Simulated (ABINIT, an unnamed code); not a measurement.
# MgO (P6_3mc): one start, several treatments of the self-energy

Wanted: the gap of MgO (P6_3mc) under several approximations, with cost.

Program: ABINIT 10.8.3. Level of theory: PBEsol and many-body steps on it, plane waves. Results are calculated unless marked as measured.

### Step 1. Set-up

Symmetry: P6_3mc, No. 186, hexagonal system. Conventional cell: a = 3.308 Å, b = 3.308 Å, c = 4.983 Å, α = 90.00°, β = 90.00°, γ = 120.00°. Nearest to Mg lie 4 O at 1.97 to 1.99 Å. O has 4 Mg at 1.97 to 1.99 Å nearest. Farther neighbours and most contacts between anions are not listed.

Coordinates:

```cif
data_structure
_symmetry_space_group_name_H-M 'P6_3mc'
_symmetry_Int_Tables_number 186
_cell_length_a 3.3078
_cell_length_b 3.3078
_cell_length_c 4.9829
_cell_angle_alpha 90.000
_cell_angle_beta 90.000
_cell_angle_gamma 120.000
_cell_volume 47.22
loop_
_atom_site_label
_atom_site_type_symbol
_atom_site_symmetry_multiplicity
_atom_site_Wyckoff_symbol
_atom_site_fract_x
_atom_site_fract_y
_atom_site_fract_z
_atom_site_occupancy
Mg1 Mg 2 b 0.33333 0.66667 0.00216 1
O1 O 2 b 0.33333 0.66667 0.40244 1
```

The cell and positions are those that the Materials Project relaxed with its own functionals (PBE, PBE+U or r2SCAN), kept fixed. This is not the form that MgO usually takes at ambient conditions.

### Step 2. Empty states on the mesh, 3×3×2 mesh, 164 bands

This step: ABINIT 10.8.3; DFT, PBEsol, plane waves, norm-conserving pseudopotentials.

The sums over transitions need many empty states on a uniform mesh; this step solves for them.

run.abi reads:

```
acell 3*1.0 Angstrom
rprim 
  3.307786986490 0.000000000027 0.000000000000
  -1.653893493269 2.864627560595 0.000000000000
  0.000000000000 0.000000000000 4.982881670000
ntypat 2
znucl 12 8
natom 4
typat 1 1 2 2
xred 
  0.333333333333 0.666666666667 0.002159740000
  0.666666666667 0.333333333333 0.502159740000
  0.333333333333 0.666666666667 0.402440260000
  0.666666666667 0.333333333333 0.902440260000
pp_dirpath "pseudos"
pseudos "Mg.upf, O.upf"
ecut 38
ngkpt 3 3 2
nshiftk 1
shiftk 0 0 0
kptopt 1
chksymbreak 0
irdden 1
istwfk *1
nband 164
prtvol 0
optdriver 6
gwr_task "HDIAGO"
paral_kgb 0
occopt 1
indata_prefix "in"
outdata_prefix "out"
tmpdata_prefix "tmp"
```

Command:

```sh
OMP_NUM_THREADS=1 mpirun -n 4 abinit run.abi > log
```

Output:

```text
.Version 10.8.3 of ABINIT. v10.8.2 released Aug 2026.

 Symmetries : space group P6_3 m c (#186); Bravais hP (primitive hexag.)
[... echo of the input left out ...]
== DATASET  1 ==================================================================
-   mpi_nproc: 4, omp_nthreads: 1 (-1 if OMP is not activated)

--- !DatasetInfo
iteration_state: {dtset: 1, }
dimensions: {natom: 4, nkpt: 6, mband: 164, nsppol: 1, nspinor: 1, nspden: 1, mpw: 3588, }
cutoff_energies: {ecut:  38.0, pawecutdg:  -1.0, }
[...]
Direct band gap semiconductor
 Fundamental gap:     3.365 (eV)
   VBM:     2.259 (eV) at k: [ 0.0000E+00,  0.0000E+00,  0.0000E+00]
   CBM:     5.624 (eV) at k: [ 0.0000E+00,  0.0000E+00,  0.0000E+00]
 Direct gap:         3.365 (eV) at k: [ 0.0000E+00,  0.0000E+00,  0.0000E+00]

== END DATASET(S) ==============================================================
================================================================================

 -outvars: echo values of variables after computation  --------
           etotal      0.0000000000E+00
            nband         164
             nkpt           6
          spgroup         186
 [... the other variables as echoed above ...]

 Calculation completed.
```

Wall time 62 s (4 MPI ranks of Arm Neoverse V1, shared host); peak memory 3 GiB.

This step gave:

| Quantity | Value |
| --- | --- |
| gap | 3.365 eV |
| k of the valence top | 0, 0, 0 |
| k of the conduction bottom | 0, 0, 0 |
| least direct gap | 3.365 eV |
| k points computed | 6 |
| lowest point of the top converged band, above the valence top | 109.8746 eV |

On this mesh the gap is 3.365 eV.

The density comes from a self-consistent run that is not shown.

### Step 3. Screening, 3×3×2 mesh, 73 bands, screening to 141.5 eV

The RPA dielectric matrix is built and inverted for each q.

This step: RPA screening on PBEsol, plane waves, norm-conserving pseudopotentials.

Edit run.abi of step 2 so:

```diff
@@ -22,10 +22,11 @@
 chksymbreak 0
-irdden 1
 istwfk *1
-nband 164
-prtvol 0
-optdriver 6
-gwr_task "HDIAGO"
-paral_kgb 0
 occopt 1
+irdwfk 1
+optdriver 3
+nband 73
+ecuteps 5.2
+inclvkb 2
+awtr 1
+symchi 1
 indata_prefix "in"
```

Output:

```text
.Version 10.8.3 of ABINIT. v10.8.2 released Aug 2026.

 Symmetries : space group P6_3 m c (#186); Bravais hP (primitive hexag.)
[... echo of the input left out ...]
== DATASET  1 ==================================================================
-   mpi_nproc: 4, omp_nthreads: 1 (-1 if OMP is not activated)

--- !DatasetInfo
iteration_state: {dtset: 1, }
dimensions: {natom: 4, nkpt: 6, mband: 73, nsppol: 1, nspinor: 1, nspden: 1, mpw: 3588, }
cutoff_energies: {ecut:  38.0, pawecutdg:  -1.0, }
electrons: {nelect:   3.20000000E+01, charge:   0.00000000E+00, occopt:   1.00000000E+00, tsmear:   1.00000000E-02, }

 SCREENING: Calculation of the susceptibility and dielectric matrices

 Based on a program developped by R.W. Godby, V. Olevano, G. Onida, and L. Reining.
 Incorporated in ABINIT by V. Olevano, G.-M. Rignanese, and M. Torrent.
.Using double precision arithmetic ; gwpc =  8

[... cell and pseudopotentials left out ...]
--------------------------------------------------------------------------------

 ==== K-mesh for the wavefunctions ====
 Number of points in the irreducible wedge :     6
[... list of points left out ...]
 Together with 12 symmetry operations and time-reversal symmetry
 yields    18 points in the full Brillouin Zone.

 ==== Q-mesh for the screening function ====
 Number of points in the irreducible wedge :     6
[... list of points left out ...]
 Together with 12 symmetry operations and time-reversal symmetry
 yields    18 points in the full Brillouin Zone.

 setmesh: FFT mesh size selected  =    24x   24x   36
          total number of points  =        20736

 vcoul_init : cutoff-mode = AUXILIARY_FUNCTION
 q-points for optical limit:   1
     1)      0.000010    0.000020    0.000030

- screening: taking advantage of time-reversal symmetry
- Maximum band index for partially occupied states nbvw = 16
- Remaining bands to be divided among processors   nbcw = 57
- Number of bands treated by each node ~14

 Number of electrons calculated from density =   32.0000; Expected =   32.0000
 average of density, n =  0.100431
 r_s =    1.3346
 omega_plasma =   30.5696 [eV]

 calculating chi0 at frequencies [eV] :
  1    0.000000E+00    0.000000E+00
  2    0.000000E+00    3.056956E+01

--------------------------------------------------------------------------------
  q-point number  1        q = ( 0.000000, 0.000000, 0.000000) [r.l.u.]
--------------------------------------------------------------------------------
[... chi0 elements left out ...]
 For q-point:  0.000010 0.000020 0.000030
  dielectric constant =   3.1514
  dielectric constant without local fields =   3.3918

  Average fulfillment of the sum rule on Im[epsilon] for q-point    1 :     42.34  [%]
[... wings left out ...]
  q-point number  2        q = ( 0.333333, 0.000000, 0.000000) [r.l.u.]
--------------------------------------------------------------------------------
[... chi0 elements left out ...]
  Average fulfillment of the sum rule on Im[epsilon] for q-point    2 :     48.32  [%]

 [... 4 further q-points ...]
```

It took 9 s on 4 MPI ranks; peak memory 0.54 GiB; 36 s of CPU time.

Numbers from this step:

| Quantity | Value |
| --- | --- |
| ε∞ with local fields, on this mesh, along the program's q direction | 3.151 |
| the same without local fields | 3.392 |
| plasma frequency | 30.57 eV |
| plane waves in the screening matrix | 183 |

Local fields lower ε∞ by 7 %. On a Γ-centred mesh this coarse the value itself is usually too large, while a short band sum pulls it down.

### Step 4. G0W0, Godby-Needs plasmon pole

The self-energy is evaluated for the states that the input lists, and the levels follow from it, in one-shot runs by the linearised quasiparticle equation.

This step: G0W0 on PBEsol, plane waves, norm-conserving pseudopotentials.

Edit run.abi of step 3 so:

```diff
@@ -25,8 +25,15 @@
 irdwfk 1
-optdriver 3
+optdriver 4
 nband 73
+gwcalctyp 0
+ecutsigx 38
+symsigma 1
+nkptgw 1
+kptgw 
+  0.0000000000 0.0000000000 0.0000000000
+bdgw 
+  14 18
 ecuteps 5.2
-inclvkb 2
-awtr 1
-symchi 1
+irdscr 1
+ppmodel 1
 indata_prefix "in"
```

Output:

```text
.Version 10.8.3 of ABINIT. v10.8.2 released Aug 2026.

 Symmetries : space group P6_3 m c (#186); Bravais hP (primitive hexag.)
[... echo of the input left out ...]
== DATASET  1 ==================================================================
-   mpi_nproc: 4, omp_nthreads: 1 (-1 if OMP is not activated)

--- !DatasetInfo
iteration_state: {dtset: 1, }
dimensions: {natom: 4, nkpt: 6, mband: 73, nsppol: 1, nspinor: 1, nspden: 1, mpw: 3588, }
cutoff_energies: {ecut:  38.0, pawecutdg:  -1.0, }
electrons: {nelect:   3.20000000E+01, charge:   0.00000000E+00, occopt:   1.00000000E+00, tsmear:   1.00000000E-02, }

 SIGMA: Calculation of the GW corrections

 Based on a program developped by R.W. Godby, V. Olevano, G. Onida, and L. Reining.
 Incorporated in ABINIT by V. Olevano, G.-M. Rignanese, and M. Torrent.
.Using double precision arithmetic ; gwpc =  8

[... cell and pseudopotentials left out ...]
--------------------------------------------------------------------------------

 ==== K-mesh for the wavefunctions ====
 Number of points in the irreducible wedge :     6
[... list of points left out ...]
 Together with 12 symmetry operations and time-reversal symmetry
 yields    18 points in the full Brillouin Zone.

 ==== Q-mesh for screening function ====
 Number of points in the irreducible wedge :     6
[... list of points left out ...]
 Together with 12 symmetry operations and time-reversal symmetry
 yields    18 points in the full Brillouin Zone.

 vcoul_init : cutoff-mode = AUXILIARY_FUNCTION
 q-points for optical limit:   1
     1)      0.000010    0.000020    0.000030
 setmesh: FFT mesh size selected  =    32x   32x   54
          total number of points  =        55296

 Number of electrons calculated from density =   32.0000; Expected =   32.0000
 average of density, n =  0.100431
 r_s =    1.3346
 omega_plasma =   30.5696 [eV]

 === KS Band Gaps ===
  >>>> For spin  1
   Minimum direct gap =   3.3649 [eV], located at k-point      :   0.0000  0.0000  0.0000
   Fundamental gap    =   3.3649 [eV], Top of valence bands at :   0.0000  0.0000  0.0000
                                       Bottom of conduction at :   0.0000  0.0000  0.0000
 SIGMA fundamental parameters:
 PLASMON POLE MODEL  1
 number of plane-waves for SigmaX                 3549
 number of plane-waves for SigmaC and W            183
 number of plane-waves for wavefunctions          3549
 number of bands                                    73
 number of independent spin polarizations            1
 number of spinorial components                      1
 number of k-points in IBZ                           6
 number of q-points in IBZ                           6
 number of symmetry operations                      12
 number of k-points in BZ                           18
 number of q-points in BZ                           18
 number of frequencies for dSigma/dE                 9
 frequency step for dSigma/dE [eV]                0.25
 number of omega for Sigma on real axis              0
 max omega for Sigma on real axis  [eV]           0.00
 zcut for avoiding poles [eV]                     0.10

 EPSILON^-1 parameters (SCR file):
 dimension of the eps^-1 matrix on file            183
 dimension of the eps^-1 matrix used               183
 number of plane-waves for wavefunctions          3549
 number of bands                                    73
 number of q-points in IBZ                           6
 number of frequencies                               2
 number of real frequencies                          1
 number of imag frequencies                          1

 matrix elements of self-energy operator (all in [eV])

 Perturbative Calculation

--- !SelfEnergy_ee
iteration_state: {dtset: 1, }
kpoint     : [   0.000,    0.000,    0.000, ]
spin       : 1
KS_gap     :    3.365
QP_gap     :    5.313
Delta_QP_KS:    1.948
data: !SigmaeeData |
     Band     E0 <VxcDFT>   SigX SigC(E0)      Z dSigC/dE  Sig(E)    E-E0       E
       14   1.814 -19.089 -24.713   4.406   0.789  -0.267 -20.050  -0.961   0.853
       15   1.814 -19.089 -24.713   4.406   0.789  -0.267 -20.050  -0.961   0.853
       16   2.259 -19.448 -24.889   4.360   0.791  -0.265 -20.303  -0.855   1.404
       17   5.624 -10.879  -6.575  -3.021   0.852  -0.173  -9.785   1.094   6.717
       18  10.677 -10.754  -5.463  -3.591   0.854  -0.171  -9.302   1.451  12.129

== END DATASET(S) ==============================================================
================================================================================

 -outvars: echo values of variables after computation  --------
           etotal      0.0000000000E+00
            nband          73
             nkpt           6
          spgroup         186
 [... the other variables as echoed above ...]

 Calculation completed.
```

Elapsed: 3.3 s, on 4 MPI ranks; peak memory 0.47 GiB; 13 s of CPU time.

Numbers from this step:

```
G0W0 gap on the points computed              : 5.313 eV
starting gap on the mesh                     : 3.365 eV
k of the valence top                         : 0, 0, 0
k of the conduction bottom                   : 0, 0, 0
Z at the valence top                         : 0.791
Z at the conduction bottom                   : 0.852
least direct G0W0 gap on the computed points : 5.313 eV
```

The gap on the mesh goes from 3.36 eV to 5.31 eV, a correction of +1.95 eV.

### Step 5. G0W0, Hybertsen-Louie plasmon pole

Edit run.abi of step 4 so:

```diff
@@ -37,3 +37,3 @@
 irdscr 1
-ppmodel 1
+ppmodel 2
 indata_prefix "in"
```

Output:

```text
.Version 10.8.3 of ABINIT. v10.8.2 released Aug 2026.

 Symmetries : space group P6_3 m c (#186); Bravais hP (primitive hexag.)
[... echo of the input left out ...]
== DATASET  1 ==================================================================
-   mpi_nproc: 4, omp_nthreads: 1 (-1 if OMP is not activated)

--- !DatasetInfo
iteration_state: {dtset: 1, }
dimensions: {natom: 4, nkpt: 6, mband: 73, nsppol: 1, nspinor: 1, nspden: 1, mpw: 3588, }
cutoff_energies: {ecut:  38.0, pawecutdg:  -1.0, }
electrons: {nelect:   3.20000000E+01, charge:   0.00000000E+00, occopt:   1.00000000E+00, tsmear:   1.00000000E-02, }

 SIGMA: Calculation of the GW corrections

 Based on a program developped by R.W. Godby, V. Olevano, G. Onida, and L. Reining.
 Incorporated in ABINIT by V. Olevano, G.-M. Rignanese, and M. Torrent.
.Using double precision arithmetic ; gwpc =  8

[... cell and pseudopotentials left out ...]
--------------------------------------------------------------------------------

 ==== K-mesh for the wavefunctions ====
 Number of points in the irreducible wedge :     6
[... list of points left out ...]
 Together with 12 symmetry operations and time-reversal symmetry
 yields    18 points in the full Brillouin Zone.

 ==== Q-mesh for screening function ====
 Number of points in the irreducible wedge :     6
[... list of points left out ...]
 Together with 12 symmetry operations and time-reversal symmetry
 yields    18 points in the full Brillouin Zone.

 vcoul_init : cutoff-mode = AUXILIARY_FUNCTION
 q-points for optical limit:   1
     1)      0.000010    0.000020    0.000030
 setmesh: FFT mesh size selected  =    32x   32x   54
          total number of points  =        55296

 Number of electrons calculated from density =   32.0000; Expected =   32.0000
[...]
number of q-points in IBZ                           6
 number of symmetry operations                      12
 number of k-points in BZ                           18
 number of q-points in BZ                           18
 number of frequencies for dSigma/dE                 9
 frequency step for dSigma/dE [eV]                0.25
 number of omega for Sigma on real axis              0
 max omega for Sigma on real axis  [eV]           0.00
 zcut for avoiding poles [eV]                     0.10

 EPSILON^-1 parameters (SCR file):
 dimension of the eps^-1 matrix on file            183
 dimension of the eps^-1 matrix used               183
 number of plane-waves for wavefunctions          3549
 number of bands                                    73
 number of q-points in IBZ                           6
 number of frequencies                               2
 number of real frequencies                          1
 number of imag frequencies                          1

 matrix elements of self-energy operator (all in [eV])

 Perturbative Calculation

--- !SelfEnergy_ee
iteration_state: {dtset: 1, }
kpoint     : [   0.000,    0.000,    0.000, ]
spin       : 1
KS_gap     :    3.365
QP_gap     :    5.699
Delta_QP_KS:    2.334
data: !SigmaeeData |
     Band     E0 <VxcDFT>   SigX SigC(E0)      Z dSigC/dE  Sig(E)    E-E0       E
       14   1.814 -19.089 -24.713   3.635   0.889  -0.125 -20.858  -1.768   0.046
       15   1.814 -19.089 -24.713   3.635   0.889  -0.125 -20.858  -1.768   0.046
       16   2.259 -19.448 -24.889   3.633   0.889  -0.124 -21.056  -1.608   0.651
       17   5.624 -10.879  -6.575  -3.502   0.905  -0.105 -10.153   0.726   6.349
       18  10.677 -10.754  -5.463  -4.172   0.903  -0.107  -9.744   1.010  11.687

== END DATASET(S) ==============================================================
================================================================================

 -outvars: echo values of variables after computation  --------
           etotal      0.0000000000E+00
            nband          73
             nkpt           6
          spgroup         186
 [... the other variables as echoed above ...]

 Calculation completed.
```

Elapsed: 3.2 s, on 4 MPI ranks; peak memory 0.47 GiB; 13 s of CPU time.

Numbers from this step:

* G0W0 gap on the points computed: 5.698 eV
* starting gap on the mesh: 3.365 eV
* k of the valence top: 0, 0, 0
* k of the conduction bottom: 0, 0, 0
* Z at the valence top: 0.889
* Z at the conduction bottom: 0.905
* least direct G0W0 gap on the computed points: 5.698 eV

Against G0W0 in ABINIT (3×3×2 mesh, 73 bands, screening to 141.5 eV, Godby-Needs plasmon pole), the gap moves by +0.385 eV.

### Step 6. G0W0, von der Linden-Horsch plasmon pole

Edit run.abi of step 5 so:

```diff
@@ -37,3 +37,3 @@
 irdscr 1
-ppmodel 2
+ppmodel 3
 indata_prefix "in"
```

Output:

```text
.Version 10.8.3 of ABINIT. v10.8.2 released Aug 2026.

 Symmetries : space group P6_3 m c (#186); Bravais hP (primitive hexag.)
[... echo of the input left out ...]
== DATASET  1 ==================================================================
-   mpi_nproc: 4, omp_nthreads: 1 (-1 if OMP is not activated)

--- !DatasetInfo
iteration_state: {dtset: 1, }
dimensions: {natom: 4, nkpt: 6, mband: 73, nsppol: 1, nspinor: 1, nspden: 1, mpw: 3588, }
cutoff_energies: {ecut:  38.0, pawecutdg:  -1.0, }
[...]
16   2.259 -19.448 -24.889   4.166   0.869  -0.151 -20.556  -1.108   1.151
       17   5.624 -10.879  -6.575  -3.312   0.908  -0.102  -9.978   0.900   6.524
       18  10.677 -10.754  -5.463  -3.832   0.910  -0.098  -9.425   1.328  12.006

== END DATASET(S) ==============================================================
================================================================================

 -outvars: echo values of variables after computation  --------
           etotal      0.0000000000E+00
            nband          73
             nkpt           6
          spgroup         186
 [... the other variables as echoed above ...]

 Calculation completed.
```

Wall time 2.8 s (4 MPI ranks); peak memory 0.13 GiB.

This step gave:

```yaml
g0w0_gap_on_the_points_computed: 5.373 eV
starting_gap_on_the_mesh: 3.365 eV
k_of_the_valence_top: 0, 0, 0
k_of_the_conduction_bottom: 0, 0, 0
least_direct_g0w0_gap_on_the_computed_points: 5.373 eV
```

Against G0W0 in ABINIT (3×3×2 mesh, 73 bands, screening to 141.5 eV, Godby-Needs plasmon pole), the gap moves by +0.060 eV.

[end of part 1 of 2]

[Paths, hosts, dates, memory and timing lines, banners, echoed tables and standing remarks are left out of the program output.]

[Logs are printed without paths, hosts, clocks, repeated set-up lines and the standing remarks that a program may print on its own settings, such as how far it seeks lower states.]

[Runs of the session that timed out or met a known fault of the program may be left out.]

[Hosts, paths, dates, database ids (printed as entryN), source tags and the programs' standing remarks are cut or masked in the printed files.]

[G0W0 gaps are taken among the corrected bands and points alone; a level outside them can change the order at an edge.]

[Where the unnamed code stands beside ABINIT at settings called matched, ABINIT's density can come from a denser mesh and the files from another edition; pairs whose starting gaps differed by over 0.03 eV were left out, so agreement reads better than it is.]
